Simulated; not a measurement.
Consider LiMnO2 (C2/m).

```yaml
crystal:
  lattice:
    - [1.95366, -0.03322, -2.35719]
    - [-0.03322, 1.95366, -2.35719]
    - [2.10909, 2.10909, 4.45079]
  atoms:
    - { symbol: Li, position: [0.50000, 0.50000, 0.50000] }
    - { symbol: Mn, position: [0.00000, 0.00000, 0.00000] }
    - { symbol: O, position: [0.72637, 0.72637, 0.23377] }
    - { symbol: O, position: [0.27363, 0.27363, 0.76623] }
```

The cell and positions are those that the Materials Project relaxed with its own functionals (PBE, PBE+U or r2SCAN), kept fixed. The program's search for lower electronic states was switched off, so nothing shows that the state found is the lowest. PAW set soft_2, made with PBE.

A constrained-RPA run (non-magnetic LDA; Mn t2g + anion p, bands v8 to c1, 8×8×4 mesh, medium accuracy) builds 9 functions on bands 7.6 eV wide, with 16.0 electrons in the window. The bare on-site interaction is 20.1 eV and the bare J 0.74 eV.

**Question.** What U and J survive the screening?

On the Mn t2g shell, U = 2.24 eV (11 % of the bare value), U′ = 1.23 eV, J = 0.49 eV.

The parent state is non-magnetic and the interaction static (zero frequency); U depends on the window and the orbitals, so it belongs to this model alone. A window that holds the anion p bands defines a model with explicit ligands; its U belongs to that model and is not the U of DFT+U.

Run time: 20 min on 8 threads of Arm Neoverse V2, shared host (SCF and constrained RPA, LDA, LiMnO2, 4 atoms, k-mesh 8×8×8, cutoff 420 eV, screening k-mesh 8×8×4).

[Paths, hosts, dates, memory and timing lines, banners, echoed tables and standing remarks are left out of the program output.]

[Logs are printed without paths, hosts, clocks, repeated set-up lines and the standing remarks that a program may print on its own settings, such as how far it seeks lower states.]

[Runs of the session that timed out or met a known fault of the program may be left out.]

[Hosts, paths, dates, database ids (printed as entryN), source tags and the programs' standing remarks are cut or masked in the printed files.]
